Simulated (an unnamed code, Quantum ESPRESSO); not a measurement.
# Quantum ESPRESSO and the unnamed code on the carriers of KI, part 3 of 4

Aim: do two plane-wave programs agree on the gap, masses and deformation potentials of KI?

Quantum ESPRESSO 7.5 and the unnamed code; DFT LDA, scalar-relativistic, plane waves, PseudoDojo norm-conserving pseudopotentials.

So far, electron density-of-states mass at 300 K (m_e): step 5 (transport from the interpolated bands, Quantum ESPRESSO) 0.267.

## (7) Zone-centre phonons and dielectric response, Quantum ESPRESSO

Polar scattering is set by the two dielectric constants and the longitudinal optical modes, which linear response at the zone centre gives.

This step: DFT LDA, scalar-relativistic, plane waves, PseudoDojo norm-conserving pseudopotentials (Quantum ESPRESSO 7.5).

ph.in reads:

```
phonons
&inputph
   prefix = 'x'
   outdir = './tmp'
   fildyn = 'g.dyn'
   tr2_ph = 1.0d-16
   epsil = .true.
/
0.000000000 0.000000000 0.000000000
```

scf.in reads:

```
&control
   calculation = 'scf'
   prefix = 'x'
   outdir = './tmp'
   pseudo_dir = './pseudo'
   tprnfor = .true.
   tstress = .true.
/
&system
   ibrav = 0
   nat = 2
   ntyp = 2
   ecutwfc = 72.0
   occupations = 'fixed'
   nbnd = 10
/
&electrons
   conv_thr = 1.0d-12
   mixing_beta = 0.7
   electron_maxstep = 100
/
ATOMIC_SPECIES
 K      39.0983  K.upf
 I     126.9045  I.upf
CELL_PARAMETERS angstrom
     4.120998031    0.000000000    0.000000000
     0.000000000    4.120998031    0.000000000
     0.000000000    0.000000000    4.120998031
ATOMIC_POSITIONS crystal
 K      0.000000000   0.000000000   0.000000000
 I      0.500000000   0.500000000   0.500000000
K_POINTS automatic
 6 6 6 0 0 0
```

On the command line:

```bash
$ OMP_NUM_THREADS=1 mpirun -n 4 ph.x -nk 4 -in ph.in > ph.out
```

Log:

```text
[banner, memory and clock lines left out]
Program PHONON v.7.5

     ./tmp/x.save/

     IMPORTANT: XC functional enforced from input :
     Exchange-correlation= PW
                           (   1   4   0   0   0   0   0)
     Any further DFT definition will be discarded
     Please, verify this is what you really want

     G-vector sticks info

     Reading collected, re-writing distributed wavefunctions in ./tmp/

     Number and degeneracy of irreps per q-point
       N         xq(1)         xq(2)         xq(3)   N irreps
       1   0.000000000   0.000000000   0.000000000       2
        3   3

     Calculation of q =    0.0000000   0.0000000   0.0000000

     phonons

     bravais-lattice index     =            0
     lattice parameter (alat)  =       7.7876  a.u.
     unit-cell volume          =     472.2846 (a.u.)^3
     number of atoms/cell      =            2
     number of atomic types    =            2
     kinetic-energy cut-off    =      72.0000  Ry
     charge density cut-off    =     288.0000  Ry
     convergence threshold     =      1.0E-16
     beta                      =       0.7000
     number of iterations used =            4
     Exchange-correlation= PW
                           (   1   4   0   0   0   0   0)

     celldm(1)=    7.78756  celldm(2)=    0.00000  celldm(3)=    0.00000
     celldm(4)=    0.00000  celldm(5)=    0.00000  celldm(6)=    0.00000

     crystal axes: (cart. coord. in units of alat)
               a(1) = (  1.0000  0.0000  0.0000 )
               a(2) = (  0.0000  1.0000  0.0000 )
               a(3) = (  0.0000  0.0000  1.0000 )

     reciprocal axes: (cart. coord. in units 2 pi/alat)
               b(1) = (  1.0000  0.0000  0.0000 )
               b(2) = (  0.0000  1.0000  0.0000 )
               b(3) = (  0.0000  0.0000  1.0000 )

     Atoms inside the unit cell:

     Cartesian axes

     site n.  atom      mass           positions (alat units)
        1  K      39.0983   tau(    1) = (    0.00000    0.00000    0.00000  )
        2  I     126.9045   tau(    2) = (    0.50000    0.50000    0.50000  )

     Computing dynamical matrix for
                    q = (   0.0000000   0.0000000   0.0000000 )

     49 Sym.Ops. (with q -> -q+G )

     G cutoff =  442.4206  (  39007 G-vectors)     FFT grid: ( 45, 45, 45)
     number of k points=    20
                       cart. coord. in units 2pi/alat
        k(    1) = (   0.0000000   0.0000000   0.0000000), wk =   0.0092593
        k(    2) = (   0.0000000   0.0000000   0.1666667), wk =   0.0555556
        k(    3) = (   0.0000000   0.0000000   0.3333333), wk =   0.0555556
        k(    4) = (   0.0000000   0.0000000  -0.5000000), wk =   0.0277778
        k(    5) = (   0.0000000   0.1666667   0.1666667), wk =   0.1111111
        k(    6) = (   0.0000000   0.1666667   0.3333333), wk =   0.2222222
        k(    7) = (   0.0000000   0.1666667  -0.5000000), wk =   0.1111111
        k(    8) = (   0.0000000   0.3333333   0.3333333), wk =   0.1111111
        k(    9) = (   0.0000000   0.3333333  -0.5000000), wk =   0.1111111
        k(   10) = (   0.0000000  -0.5000000  -0.5000000), wk =   0.0277778
        k(   11) = (   0.1666667   0.1666667   0.1666667), wk =   0.0740741
        k(   12) = (   0.1666667   0.1666667   0.3333333), wk =   0.2222222
        k(   13) = (   0.1666667   0.1666667  -0.5000000), wk =   0.1111111
        k(   14) = (   0.1666667   0.3333333   0.3333333), wk =   0.2222222
        k(   15) = (   0.1666667   0.3333333  -0.5000000), wk =   0.2222222
        k(   16) = (   0.1666667  -0.5000000  -0.5000000), wk =   0.0555556
        k(   17) = (   0.3333333   0.3333333   0.3333333), wk =   0.0740741
        k(   18) = (   0.3333333   0.3333333  -0.5000000), wk =   0.1111111
        k(   19) = (   0.3333333  -0.5000000  -0.5000000), wk =   0.0555556
        k(   20) = (  -0.5000000  -0.5000000  -0.5000000), wk =   0.0092593

     PseudoPot. # 1 for K  read from file:
     ./pseudo/K.upf
     Pseudo is Norm-conserving + core correction, Zval =  9.0
     Using radial grid of 2170 points,  6 beta functions with:
                l(1) =   0
                l(2) =   0
                l(3) =   1
                l(4) =   1
                l(5) =   2
                l(6) =   2

     PseudoPot. # 2 for I  read from file:
     ./pseudo/I.upf
     Pseudo is Norm-conserving + core correction, Zval =  7.0
     Using radial grid of 1182 points,  6 beta functions with:
                l(1) =   0
                l(2) =   0
                l(3) =   1
                l(4) =   1
                l(5) =   2
                l(6) =   2

     Mode symmetry, O_h (m-3m)  point group:

     Electric field:
     Dielectric constant
     Born effective charges as d Force / d E

     Atomic displacements:
     There are    2 irreducible representations

     Representation     1      3 modes -  To be done

     Representation     2      3 modes -  To be done

     Alpha used in Ewald sum =   2.8000

     Electric Fields Calculation

      thresh= 1.000E-02 alpha_mix =  0.700 |ddv_scf|^2 =  2.333E-07

      thresh= 4.830E-05 alpha_mix =  0.700 |ddv_scf|^2 =  2.765E-08

      thresh= 1.663E-05 alpha_mix =  0.700 |ddv_scf|^2 =  1.728E-10

      thresh= 1.315E-06 alpha_mix =  0.700 |ddv_scf|^2 =  2.046E-11

      thresh= 4.523E-07 alpha_mix =  0.700 |ddv_scf|^2 =  2.741E-13

      thresh= 5.236E-08 alpha_mix =  0.700 |ddv_scf|^2 =  1.116E-15

      thresh= 3.340E-09 alpha_mix =  0.700 |ddv_scf|^2 =  6.563E-17

     End of electric fields calculation

          Dielectric constant in cartesian axis

          (       3.631851611       0.000000000       0.000000000 )
          (       0.000000000       3.631851611       0.000000000 )
          (       0.000000000       0.000000000       3.631851611 )

          Effective charges (d Force / dE) in cartesian axis without acoustic sum rule applied (asr)

           atom    1  K     Mean Z*:        1.22787
      Ex  (        1.22787        0.00000        0.00000 )
      Ey  (        0.00000        1.22787        0.00000 )
      Ez  (        0.00000        0.00000        1.22787 )
           atom    2  I     Mean Z*:       -1.25113
      Ex  (       -1.25113        0.00000        0.00000 )
      Ey  (        0.00000       -1.25113        0.00000 )
      Ez  (        0.00000        0.00000       -1.25113 )

          Effective charges Sum: Mean:       -0.02326
             -0.02326        0.00000        0.00000
              0.00000       -0.02326        0.00000
              0.00000        0.00000       -0.02326

          Effective charges (d Force / dE) in cartesian axis with asr applied:
           atom    1  K     Mean Z*:        1.23950
      E*x (        1.23950        0.00000        0.00000 )
      E*y (        0.00000        1.23950        0.00000 )
      E*z (        0.00000        0.00000        1.23950 )
           atom    2  I     Mean Z*:       -1.23950
      E*x (       -1.23950        0.00000        0.00000 )
      E*y (        0.00000       -1.23950        0.00000 )
      E*z (        0.00000        0.00000       -1.23950 )

     Representation #   1 modes #   1   2   3

     Self-consistent Calculation

      thresh= 1.000E-02 alpha_mix =  0.700 |ddv_scf|^2 =  7.832E-08

      thresh= 2.799E-05 alpha_mix =  0.700 |ddv_scf|^2 =  1.170E-08

      thresh= 1.082E-05 alpha_mix =  0.700 |ddv_scf|^2 =  1.090E-10

      thresh= 1.044E-06 alpha_mix =  0.700 |ddv_scf|^2 =  6.136E-12

      thresh= 2.477E-07 alpha_mix =  0.700 |ddv_scf|^2 =  1.039E-13

      thresh= 3.223E-08 alpha_mix =  0.700 |ddv_scf|^2 =  2.270E-16

      thresh= 1.507E-09 alpha_mix =  0.700 |ddv_scf|^2 =  1.910E-17

     End of self-consistent calculation

     Convergence has been achieved

     Representation #   2 modes #   4   5   6

     Self-consistent Calculation

      thresh= 1.000E-02 alpha_mix =  0.700 |ddv_scf|^2 =  5.389E-07

      thresh= 7.341E-05 alpha_mix =  0.700 |ddv_scf|^2 =  1.148E-07

      thresh= 3.389E-05 alpha_mix =  0.700 |ddv_scf|^2 =  6.273E-10

      thresh= 2.505E-06 alpha_mix =  0.700 |ddv_scf|^2 =  2.300E-11

      thresh= 4.796E-07 alpha_mix =  0.700 |ddv_scf|^2 =  4.594E-13

      thresh= 6.778E-08 alpha_mix =  0.700 |ddv_scf|^2 =  1.464E-15

      thresh= 3.826E-09 alpha_mix =  0.700 |ddv_scf|^2 =  3.972E-17

     End of self-consistent calculation

     Convergence has been achieved

     Number of q in the star =    1
     List of q in the star:
          1   0.000000000   0.000000000   0.000000000

          Dielectric constant in cartesian axis

          (       3.631851611       0.000000000       0.000000000 )
          (       0.000000000       3.631851611       0.000000000 )
          (       0.000000000       0.000000000       3.631851611 )

          Effective charges (d Force / dE) in cartesian axis without acoustic sum rule applied (asr)

           atom    1  K     Mean Z*:        1.22787
      Ex  (        1.22787        0.00000        0.00000 )
      Ey  (        0.00000        1.22787        0.00000 )
      Ez  (        0.00000        0.00000        1.22787 )
           atom    2  I     Mean Z*:       -1.25113
      Ex  (       -1.25113        0.00000        0.00000 )
      Ey  (        0.00000       -1.25113        0.00000 )
      Ez  (        0.00000        0.00000       -1.25113 )

          Effective charges Sum: Mean:       -0.02326
             -0.02326        0.00000        0.00000
              0.00000       -0.02326        0.00000
              0.00000        0.00000       -0.02326

          Effective charges (d Force / dE) in cartesian axis with asr applied:
           atom    1  K     Mean Z*:        1.23950
      E*x (        1.23950        0.00000        0.00000 )
      E*y (        0.00000        1.23950        0.00000 )
      E*z (        0.00000        0.00000        1.23950 )
           atom    2  I     Mean Z*:       -1.23950
      E*x (       -1.23950        0.00000        0.00000 )
      E*y (        0.00000       -1.23950        0.00000 )
      E*z (        0.00000        0.00000       -1.23950 )

     Diagonalizing the dynamical matrix

     q = (    0.000000000   0.000000000   0.000000000 )

 **************************************************************************
     freq (    1) =       0.089024 [THz] =       2.969530 [cm-1]
     freq (    2) =       0.089024 [THz] =       2.969530 [cm-1]
     freq (    3) =       0.089024 [THz] =       2.969530 [cm-1]
     freq (    4) =       2.635843 [THz] =      87.922273 [cm-1]
     freq (    5) =       2.635843 [THz] =      87.922273 [cm-1]
     freq (    6) =       2.635843 [THz] =      87.922273 [cm-1]
 **************************************************************************

     Mode symmetry, O_h (m-3m)  point group:

     freq (   1-   3) =          3.0  [cm-1]   --> T_1u G_15  G_4- I
     freq (   4-   6) =         87.9  [cm-1]   --> T_1u G_15  G_4- I
```

This step gave:

```
Γ frequencies : 2.97, 2.97, 2.97, 87.92, 87.92, 87.92 cm⁻¹ (negative: imaginary), no sum rule, no LO-TO term
Γ symmetry    : T_1u G_15 G_4- I, T_1u G_15 G_4- I, T_1u G_15 G_4- I, T_1u G_15 G_4- I, T_1u G_15 G_4- I, T_1u G_15 G_4- I
```

ε∞:

```
3.63 0.00 0.00
0.00 3.63 0.00
0.00 0.00 3.63
```

Born charge (rows field, columns displacement), before the sum rule (e), principal values of the symmetric part by kind of site:

```csv
atom,atoms with these values,low,middle,high,mean
K1,1,1.23,1.23,1.23,1.23
I2,1,-1.25,-1.25,-1.25,-1.25
```

In full for K1:

```
1.23 0.00 0.00
0.00 1.23 0.00
0.00 0.00 1.23
```

Normalised displacements of the dynamical-matrix file; no sum rule. The modes at Γ (shares of kinetic energy by element, %):

```csv
mode,frequency (cm⁻¹),symmetry,K %,I %
1,3.0,T_1u G_15 G_4- I,24,76
2,3.0,T_1u G_15 G_4- I,24,76
3,3.0,T_1u G_15 G_4- I,24,76
4,87.9,T_1u G_15 G_4- I,76,24
5,87.9,T_1u G_15 G_4- I,76,24
6,87.9,T_1u G_15 G_4- I,76,24
```

Displacements in mode 4 (87.9 cm⁻¹), the largest set to 1:
```
K1   0.00 -1.00  0.00
I2   0.00  0.31  0.00
```

The ε∞ is isotropic, 3.63. Mean Born charge (rows field, columns displacement), before the sum rule: K1 1.23, I2 -1.25 e.

## (8) Modes, infrared intensities and the static constant, Quantum ESPRESSO

The dynamical matrix is diagonalised with the sum rule, and the modes' dipoles give the ionic part of the static constant.

dynmat.in reads:

```
&input
   fildyn = 'g.dyn'
   asr = 'simple'
   fileig = 'dynmat.eig'
   lperm = .true.
/
```

On the command line:

```bash
$ dynmat.x -in dynmat.in > dynmat.out
```

Log:

```text
[banner, memory and clock lines left out]
Program DYNMAT v.7.5

     Reading Dynamical Matrix from file g.dyn
     ...Force constants read
     ...epsilon and Z* read
     A direction for q was not specified:TO-LO splitting will be absent

     Polarizability (A^3 units)
     multiply by 0.532684 for Clausius-Mossotti correction
        14.657461    0.000000    0.000000
         0.000000   14.657461    0.000000
         0.000000    0.000000   14.657461

     IR activities are in (D/A)^2/amu units

# mode   [cm-1]    [THz]      IR
    1     -0.00   -0.0000    0.0000
    2     -0.00   -0.0000    0.0000
    3     -0.00   -0.0000    0.0000
    4     87.87    2.6343    1.1859
    5     87.87    2.6343    1.1859
    6     87.87    2.6343    1.1859

Electronic dielectric permittivity tensor (relative, adimensional)
         3.631852    0.000000    0.000000
         0.000000    3.631852    0.000000
         0.000000    0.000000    3.631852

 ... with zone-center polar mode contributions
         8.312512    0.000000   -0.000000
         0.000000    8.312512   -0.000000
        -0.000000   -0.000000    8.312512
```

Numbers from this step:

```yaml
frequencies: 0, 0, 0, 87.87, 87.87, 87.87 cm⁻¹
```

Unit eigenvectors of the mass-weighted matrix after the sum rule; no LO-TO term. Modes at Γ, with each element's share of the kinetic energy:

```csv
mode,frequency (cm⁻¹),symmetry,K %,I %
1,0.0,T_1u G_15 G_4- I,24,76
2,0.0,T_1u G_15 G_4- I,24,76
3,0.0,T_1u G_15 G_4- I,24,76
4,87.9,T_1u G_15 G_4- I,76,24
5,87.9,T_1u G_15 G_4- I,76,24
6,87.9,T_1u G_15 G_4- I,76,24
```

Each mode apart, no LO-TO term. Lines of the infrared spectrum (strongest = 100):

```csv
position (cm⁻¹),lines merged,label,"IR intensity, relative"
88,3,T_1u G_15 G_4- I,100
```

ε₀ (ions relaxed, fixed cell):

```
8.31 0.00 0.00
0.00 8.31 0.00
0.00 0.00 8.31
```

The highest mode in this list at Γ, 87.9 cm⁻¹, is mostly motion of K (76 % of the kinetic energy). The strongest infrared line lies at 88 cm⁻¹ (T_1u G_15 G_4- I).

## (9) Bands over the whole zone, the unnamed code

This step: DFT LDA, scalar-relativistic, plane waves, PseudoDojo norm-conserving pseudopotentials (unnamed code).

input.yaml reads:

```yaml
crystal:
  lattice:
    - [4.120998031, 0.0, 0.0]
    - [0.0, 4.120998031, 0.0]
    - [0.0, 0.0, 4.120998031]
  atoms:
    - { symbol: K, position: [0.0, 0.0, 0.0] }
    - { symbol: I, position: [0.5, 0.5, 0.5] }
kpoints:
  mp_grid: { grid: [6, 6, 6] }
  band_path:
    path:
      - [[0.0, 0.0, 0.0], [0.0, 0.5, 0.0], [0.5, 0.5, 0.0], [0.0, 0.0, 0.0], [0.5, 0.5, 0.5], [0.0, 0.5, 0.0]]
      - [[0.5, 0.5, 0.5], [0.5, 0.5, 0.0]]
    npoints: 8
hamiltonian:
  xc: lda
  pseudopotentials: { kind: nc, accuracy: standard }
scf:
  occupations: { method: gaussian, width: 0.01 }
  n_extra_bands: 8
output:
  eigenvalues: true
  boltztrap: { nscf_kmesh: [16, 16, 16] }
basis:
  ecutwfc: 979.61
checkpoint:
  read: start.run
  write: ck
  compress: false
  write_wavefunctions: false
  write_every: 100000
```

On the command line:

```bash
$ dft run input.yaml --threads 4 --pin off --max-ram 9216MiB --backend cpu --events-out ev --progress --plain --runs-dir out
```

Log:

```text
scf.n_extra_bands = 8 over 8 filled bands (N_el = 16.0): the run solves 16 bands
Engine: dft, aarch64-unknown-linux-gnu
Pseudopotentials: kind: nc
Pseudopotential: K, nc, valence charge 9, recommended cutoff 979.609905 eV (normal), K.nc.paw (PseudoDojo's, or run here from an input of PseudoDojo's; its table is named by hamiltonian.pseudopotentials.accuracy)
[...]
--- Band table (eV; the first three rows and the last of 20) ---
  k-point 0: bands = [... 4 lower, -7.8985, 3.2876, 3.2876, 3.2876, 7.0465, 8.0072, 8.0072, 12.0855, ... 4 higher]
  k-point 1: bands = [... 4 lower, -7.7507, 2.4671, 3.3009, 3.3009, 7.6565, 8.2220, 8.8819, 11.9924, ... 4 higher]
  k-point 2: bands = [... 4 lower, -7.4905, 1.3456, 3.3267, 3.3267, 8.6229, 8.8426, 10.5396, 11.6394, ... 4 higher]
  k-point 19: bands = [... 4 lower, -7.1795, 1.6366, 1.6366, 1.6366, 9.2189, 9.2189, 9.2189, 12.8080, ... 4 higher]
[key lines of the parts left out:]
SCF converged after 3 iterations
Free energy (F): -1171.274203 eV
Fermi energy:    5.387120 eV
```

The job ended after 9.2 s (4 threads; peak memory 0.54 GiB).

This step gave:

```
free energy                         : -1171.2742 eV
energy per atom                     : -585.6371 eV
gap on the ground-state mesh        : 3.319 eV
direct gap on the ground-state mesh : 3.528 eV
```

Electronic bands along the path, in eV, zero at the Fermi level of the run; v1 is the highest filled band, c1 the lowest empty one:

```csv
point,v3,v2,v1,c1,c2,c3,c4
Γ,-2.10,-2.10,-2.10,1.66,2.62,2.62,6.70
halfway,-3.53,-2.07,-2.07,2.73,3.10,4.37,6.57
X,-4.49,-2.05,-2.05,3.89,4.12,5.20,5.72
halfway,-4.14,-3.01,-1.86,3.04,4.04,5.53,5.62
M,-3.73,-3.73,-1.66,1.87,3.86,4.92,4.92
halfway,-3.46,-3.10,-1.97,3.38,3.55,4.92,5.64
Γ,-2.10,-2.10,-2.10,1.66,2.62,2.62,6.70
halfway,-3.23,-3.07,-3.07,4.25,4.27,4.27,5.29
R,-3.75,-3.75,-3.75,3.83,3.83,3.83,7.42
halfway,-3.95,-3.04,-2.86,3.35,3.84,4.76,5.86
X,-4.49,-2.05,-2.05,3.89,4.12,5.20,5.72
jump to R,-3.75,-3.75,-3.75,3.83,3.83,3.83,7.42
halfway,-3.74,-3.74,-2.88,2.66,4.28,4.28,5.86
M,-3.73,-3.73,-1.66,1.87,3.86,4.92,4.92
```

The electronic bands as a text plot (rows in eV, shown from -4.5 to 6.2 only):

```
    5.9 |     + +  ++      +  +       +++++         ++++ +   +
    5.5 |     ++ ++++     ++++          ++              +
    5.0 |    +  +    ++++++ ++                           +    + +
    4.6 |                                           ++++      ++
    4.2 |   +  ++++++         +       +++++++    +++  ++++ +++  +
    3.7 |  +  +++ ++ ++++++++++       ++  +  +++++++++   ++
    3.3 | + +++            +++ +     +     ++    ++++      +
    2.8 |++++       +         + ++++++                      ++
    2.4 |  +         +    +    +                              +
    1.9 |++           ++++      ++ ++                          ++
    1.5 |                         +
    1.1 |
    0.6 |
    0.2 |
   -0.3 |
   -0.7 |
   -1.2 |
   -1.6 |            ******                                     *
   -2.1 |************      **********                   **     *
   -2.5 | *       **           *** ***               ***      *
   -2.9 |  *        *       ***      *****          *        *
   -3.4 |   *        *    ****          *****    ***       **
   -3.8 |    *       *******                 ********     *******
   -4.3 |     *******                                *****
         Γ      X      M          Γ            R        X|R     M
```

On this path the gap is indirect, 3.32 eV, with the valence top at M and the conduction bottom at Γ. The least direct gap is 3.53 eV.

(Continued in part 4 of 4.)

[Launcher and loader lines and one remark on files are left out of these logs.]

[Logs are printed without paths, hosts, clocks, repeated set-up lines and the standing remarks that a program may print on its own settings, such as how far it seeks lower states.]

[Hosts, paths, dates, database ids (printed as entryN), source tags and the programs' standing remarks are cut or masked in the printed files.]
